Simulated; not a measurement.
# The hydrogen on a lattice site H_O in Al2O3 (R-3c) at charge +2, part 2 of 2

Aim: the structure, spin and electronic states of H_O in Al2O3 (R-3c) with charge +2. The model is a cell of 80 host atoms with 1 O taken out and 1 H put in.

Plane-wave PAW DFT, PBEsol; relaxation and single points of a defect supercell at fixed charge in a uniform background.

So far: The structure; Relaxation, PBEsol.

**3. Single point**

Level of this step: plane-wave PAW DFT, PBEsol; single point of a charged defect supercell on the structure relaxed with PBEsol; PAW set soft_1.

Defect states can disperse in a cell of this size, so the energy is taken again at a 2×2×2 shifted mesh, on the relaxed structure. This run also reports how far each state near the gap is spread, and the spin density at the nuclei.

The sampling is now a 2×2×2 shifted mesh.

Input file qp2_M1.point/input.yaml:

```yaml
crystal:
  checkpoint: "../qp2_M1.relax.run"
  host: checkpoint
total_charge: 2
basis:
  ecutwfc: 420
  xc_grid: 2
hamiltonian:
  xc: pbesol
  pseudopotentials: { kind: paw, paw: { folder: soft_1 }, xc_functional: pbe }
kpoints:
  mp_grid: { grid: [2, 2, 2], shift: [0.5, 0.5, 0.5] }
magnetization:
  spin_polarized: true
  initial_magnetization: 1
  spin_locking: { lock_magnetization: hard }
scf:
  occupations: { method: fermi_dirac, width: 0.01 }
  max_iter: 100
output:
  forces: true
  eigenvalues: true
  charged_corrections:
    epsilon: [3.29, 3.29, 3.26]
    static_epsilon: [9.66, 9.66, 11.75]
    defect_position: [0.625, 0.277916, 0.472084]
  eigenstates: { localisation: true }
  populations: true
  efg: {}
checkpoint:
  read: "../qp2_M1.relax.run"
  write: "../qp2_M1.point.run"
  compress: false
  write_wavefunctions: false
  write_every: 100000
```

On the command line:

```sh
> dft run input.yaml --threads 4 --pin off --max-ram 7536MiB --backend cpu --events-out ev --progress --plain --runs-dir out
```

Numbers of over 12 decimals in the logs are rounded to 6 here.

Log:

```text
[...]
crystal.checkpoint: the structure is that of <dir>, a `relax` run, at its step 7: its result, under pbesol at a charge of 2 e; 80 atoms read, 0 with a starting moment; crystal.structure_sha256 for this input is
[...]
Crystal: 80 atoms, lattice volume = 684.717 Å³
Basis set: ecut = 420 eV, 13355 PW (Γ), exchange–correlation on 144×144×144 points (8 copies of the dense FFT grid, shifted against one another)
Bands: 269, of which v1, the nominal top of the filled ones, is band 189 counted from 1 (188 counted from 0)
Symmetry: 1 space group operations
[...]
k-points: 4 of 8 (time reversal used)
[...]
Stability of the state it starts from, as read at its close in the collinear treatment: not read negative (Ritz values of 1 − χ₀K, real part plus size of imaginary part, from 0.97 to 1.1, by its mixing steps under no symmetry); [...]
Starting moments: Σ|m| = 1 μB on 80 of 80 sites; this step starts from the density that it was given
[...]
iter 1 solved again at ethr=6.37e-6 eV; its pass at ethr=3.10e-3 eV (dr2=2.40e-2 eV) is discarded
SCF iter   1: F=—  HF=-43301.009080 eV  |F-HF|=—  |Δ(HF+E_count)|=         —  Δρ=2.40e-3 (↑2.44e-4 ↓2.40e-3)  dr2=2.44e-2  dr2_m=9.20e-3  M=1.000 μB ∫|m|=1.076 μB  β_m=0.30  ethr=6.37e-6  ⟨swp⟩=10.8  Hψ=16143  notcnv=0  defer=4
[...]
spin=Collinear: Kerker preconditioning applied to the charge; magnetization (m = ρ↑ − ρ↓) channel mixes plain (no charge-response kernel on spin).
SCF iter   2: F=—  HF=-43301.008097 eV  |F-HF|=—  |Δ(HF+E_count)|=   9.84e-4  Δρ=1.66e-3 (↑2.34e-4 ↓1.66e-3)  dr2=1.15e-2  dr2_m=4.68e-3  M=1.000 μB ∫|m|=1.074 μB  β_m=0.60  ethr=6.37e-6  ⟨swp⟩=1.4  Hψ=2407  notcnv=0  defer=11
[...]
SCF iter  11: F=-43301.007613 eV  HF=-43301.007613 eV  |F-HF|=3.95e-9  |Δ(HF+E_count)|=   9.41e-9  Δρ=5.00e-7 (↑3.99e-7 ↓5.00e-7)  dr2=6.15e-9  dr2_m=3.54e-10  M=1.000 μB ∫|m|=1.071 μB  ethr=1.40e-11  ⟨swp⟩=3.0  Hψ=4136  notcnv=0
SCF 1 converged in 11 iterations: F = -43301.007613 eV  dr2 = 6.15e-9
[...]
SCF converged after 11 iterations
[...]
Magnetization: 1.0000 μB (189.0000 up, 188.0000 down)
Absolute magnetization: 1.0707 μB (∫|ρ↑−ρ↓|, with the PAW one-centre terms)
[...]
Per-site moments (μB) at R_I (Å): [(-0.000129589, 0.762025), (-5.957876938331169e-5, 0.759855), (-0.000147419, 0.766425), [... 77 left out ...]
Free energy (F): -43301.007613 eV
[...]
Internal energy: -43301.001638 eV  (E = F + TS)
E sigma→0 (E₀):  -43301.004626 eV
Entropy (-TS):   -0.005976 eV (-0.075 meV/atom)
Fermi energy:    7.293968 (↑ 10.508323, ↓ 7.290851) eV
[...]
--- Forces (eV/Å), atoms counted from 1 ---
  atom   1  Al     0.03722153     0.02569641    -0.01450041
  atom   2  Al     0.00384416     0.02035419    -0.05361651
  [... 13 atoms left out ...]
  atom  16  O     -0.04338495    -0.00329407    -0.00987041
  [... 1 atom left out ...]
  atom  18  O      0.01668628    -0.01725693     0.02373409
  [... 22 atoms left out ...]
  atom  41  Al    -0.02960865     0.01727669     0.04378228
  [... 7 atoms left out ...]
  atom  49  H     -0.00012948    -0.00538633    -0.00122084
  [... 3 atoms left out ...]
  atom  53  Al     0.02011340     0.00112111    -0.01046505
  atom  54  Al    -0.00863750    -0.03026307     0.01331894
  [... 2 atoms left out ...]
  atom  57  O      0.01383062    -0.03939448    -0.03235426
  atom  58  O      0.02613576    -0.00683508    -0.01718720
  [... 21 atoms left out ...]
  atom  80  O      0.02016846     0.03264113     0.00843463
  max |Σ_I F_I| component: 3.36e-6 eV/Å
--- PAW observables at the nuclei: V_zz in 10²¹ V/m², potentials from the cell's mean, atoms counted from 1 ---
  [... 2 lines on atoms farther from the defect left out ...]
  atom   2  Al V_zz =    +2.194210   η = 0.2660   by run symmetry: allowed
            electrostatic potential = -1231.151118 V   contact ρ = 10082.048881 e/Å³   contact ρ_s (e/Å³): all electrons -0.017085, valence -0.017186
  [... 26 lines on atoms farther from the defect left out ...]
  atom  16  O  V_zz =    -3.987121   η = 0.3289   by run symmetry: allowed
[...]
atom  18  O  V_zz =    -4.346341   η = 0.5873   by run symmetry: allowed
[...]
atom  41  Al V_zz =    +2.170982   η = 0.2590   by run symmetry: allowed
[...]
atom  49  H  V_zz =    +0.454950   η = 0.9540   by run symmetry: allowed
[...]
atom  53  Al V_zz =    +1.771826   η = 0.2521   by run symmetry: allowed
[...]
atom  54  Al V_zz =    +1.771712   η = 0.2147   by run symmetry: allowed
[...]
atom  57  O  V_zz =    -3.453705   η = 0.5327   by run symmetry: allowed
[...]
atom  58  O  V_zz =    -4.356598   η = 0.5920   by run symmetry: allowed
[...]
atom  80  O  V_zz =    -3.990811   η = 0.3282   by run symmetry: allowed
[...]
F Makov-Payne    = n/a  (the rows are of the electrons' constant alone; dft place-levels tells what screens the charge)
[...]
--- Band table (eV; the first three rows and the last of 8) ---
[...]
[... further k-points left out ...]
--- Löwdin populations: 80 sites ---
  site symbol       q [e]    m [muB]
     0     Al      1.7262    -0.0025
     1     Al      1.7778    -0.0014
  [... 13 atoms left out ...]
    15      O      6.7541     0.0088
  [... 1 atom left out ...]
    17      O      6.7481     0.0182
  [... 22 atoms left out ...]
    40     Al      1.7784    -0.0014
  [... 7 atoms left out ...]
    48      H      1.2095     0.0042
  [... 3 atoms left out ...]
    52     Al      1.7393    -0.0015
    53     Al      1.7392    -0.0015
  [... 2 atoms left out ...]
    56      O      6.7579     0.0176
    57      O      6.7482     0.0180
  [... 21 atoms left out ...]
    79      O      6.7539     0.0090
  spilling = 0.007728 (of n_electrons = 377.000000)
```

The job ended after 2.8 min (4 threads of Arm Neoverse V1, shared host; peak memory 3.9 GiB).

Under PBEsol at a 2×2×2 shifted mesh the largest force component on this structure is 0.07 eV/Å.

From eigenstates.tsv, first k-point; energies on the run's zero. The participation number counts the atoms that a state is spread over, of 80; bands count from 0.

```csv
spin,band,energy (eV),occupation,participation,largest share on,share
down,181,7.113,1.00,41.2,O70,0.05
down,182,7.119,1.00,46.3,O19,0.04
down,183,7.133,1.00,31.9,O27,0.07
down,184,7.161,1.00,43.1,O5,0.05
down,185,7.166,1.00,40.9,O19,0.05
down,186,7.196,1.00,36.1,O48,0.05
down,187,7.315,0.09,43.4,O66,0.04
down,188,7.346,0.00,44.6,O70,0.04
down,189,13.729,0.00,39.5,H49,0.10
down,190,14.082,0.00,16.8,H49,0.18
down,191,14.501,0.00,9.8,H49,0.25
up,183,7.093,1.00,32.2,O27,0.07
up,184,7.122,1.00,43.4,O5,0.05
up,185,7.126,1.00,40.0,O17,0.05
up,186,7.160,1.00,37.9,H49,0.06
up,187,7.271,1.00,44.4,O66,0.04
up,188,7.297,1.00,46.3,O70,0.03
up,189,13.718,0.00,40.2,H49,0.10
up,190,14.072,0.00,16.6,H49,0.18
up,191,14.494,0.00,9.8,H49,0.25
up,192,14.958,0.00,20.7,H49,0.17
up,193,15.540,0.00,49.4,H49,0.09
```

Valence electrons by atom (Löwdin), nearest atoms first, with the excess over far atoms of the same element, which can also hold differences between inequivalent host sites (the log counts sites from 0):

```csv
atom,distance from the centre (Å),electrons,excess
H49,0.11,1.209,-
Al2,1.96,1.778,0.049
Al41,1.96,1.778,0.050
Al54,2.07,1.739,0.011
Al53,2.08,1.739,0.011
O16,2.46,6.754,0.001
O80,2.47,6.754,0.001
O58,2.59,6.748,-0.005
```

The atoms' spheres hold 0.89 of the 1 μB, none over 0.03 μB.

Contact couplings A = (2/3) μ0 ge μB gN μN ρs / (2S h), for each element's most abundant magnetic isotope:

```csv
atom,isotope,distance from the centre (Å),contact spin density (e/Å³),A (MHz)
H49,1H,0.11,0.0123,8.2
Al72,27Al,5.39,-0.0301,-5.2
Al31,27Al,5.39,-0.0300,-5.2
Al51,27Al,5.38,-0.0300,-5.2
Al22,27Al,5.39,-0.0299,-5.2
Al12,27Al,4.67,-0.0292,-5.0
Al43,27Al,5.09,-0.0290,-5.0
Al24,27Al,5.26,-0.0290,-5.0
Al61,27Al,4.68,-0.0289,-5.0
Al23,27Al,5.26,-0.0288,-5.0
```

From the caveats of place-levels on the PBEsol run of this state at a 2×2×2 shifted mesh, each cut to its opening words:

- charge +2 (1 μB): it parts from the run at its places by a charge that spreads by about 2.6 Å along one vector (1.4 Å or more is wide), by its potential at epsilon [3.29, 3.29, [...]
- charge +2 (1 μB): a band-filling correction moves a carrier to the host's band edge, which changes its energy by -0.515 eV
- charge +2 (1 μB): its moments are held at its close (magnetization.spin_locking), by a field of 0.003 eV a Bohr magneton, and its energy and levels are of the state that this [...]

**4. Results**

| Quantity | Value |
| --- | --- |
| charge | +2 |
| total moment | 1.00 μB, locked in the input |
| energy gained in the first finished relaxation of this state as set up | 2.64 eV, from the randomly displaced start |
| largest displacement from the ideal sites | 0.11 Å |
| neighbours of H49 | Al 1.91, Al 1.91, Al 2.15, Al 2.15, O 2.56, O 2.56, O 2.62, O 2.62 Å |
| move of H49 off its site | 0.11 Å |
| states at the filling edge | filled in part |

In words: At charge +2 the cell relaxes by 2.64 eV from its start (a figure that depends in part on that start) in its first finished relaxation; after the last one (PBEsol) atoms stand up to 0.11 Å from the ideal sites. place-levels (PBEsol) holds charge +2 at 1 μB, and puts (+2/+1) at 0.00 eV (with band filling) above the valence top, with a gap of 6.04 eV. The energy fell by 2.643 eV from the randomly displaced start; against the sites as typed, H49 ends farthest off, by 0.11 Å, once the mean shift is taken out. Against a neutral run at the same places, place-levels reads the difference in charge as wide (2.64 Å where it is widest against the cell, wide from 1.36 Å); the carrier so read can be that of either run. Under PBEsol at a 2×2×2 shifted mesh, some levels at the filling edge are filled in part, under a smearing of 0.01 eV. Under PBEsol at a 2×2×2 shifted mesh, the place-levels run that reads this state adds a band-filling term of -0.52 eV, which it does where it finds carriers beyond a band edge of the host. Under PBEsol the spin or a carrier reads as spread out; as far as it is, those hyperfine couplings shrink as the cell grows and aren't those of a centre alone. Limits: PBEsol makes the gap too small and tends to spread out bound carriers.

[Logs are printed without paths, hosts, clocks, repeated set-up lines and the standing remarks that a program may print on its own settings, such as how far it seeks lower states.]

[Hosts, paths, dates, database ids (printed as entryN), source tags and the programs' standing remarks are cut or masked in the printed files.]

[A defect's name tells the site on which it was built; relaxed atoms can leave that site.]

[For some hosts the program warned that the k-mesh of the response run may be too coarse for force constants and the static dielectric constant; such warnings are not shown here.]
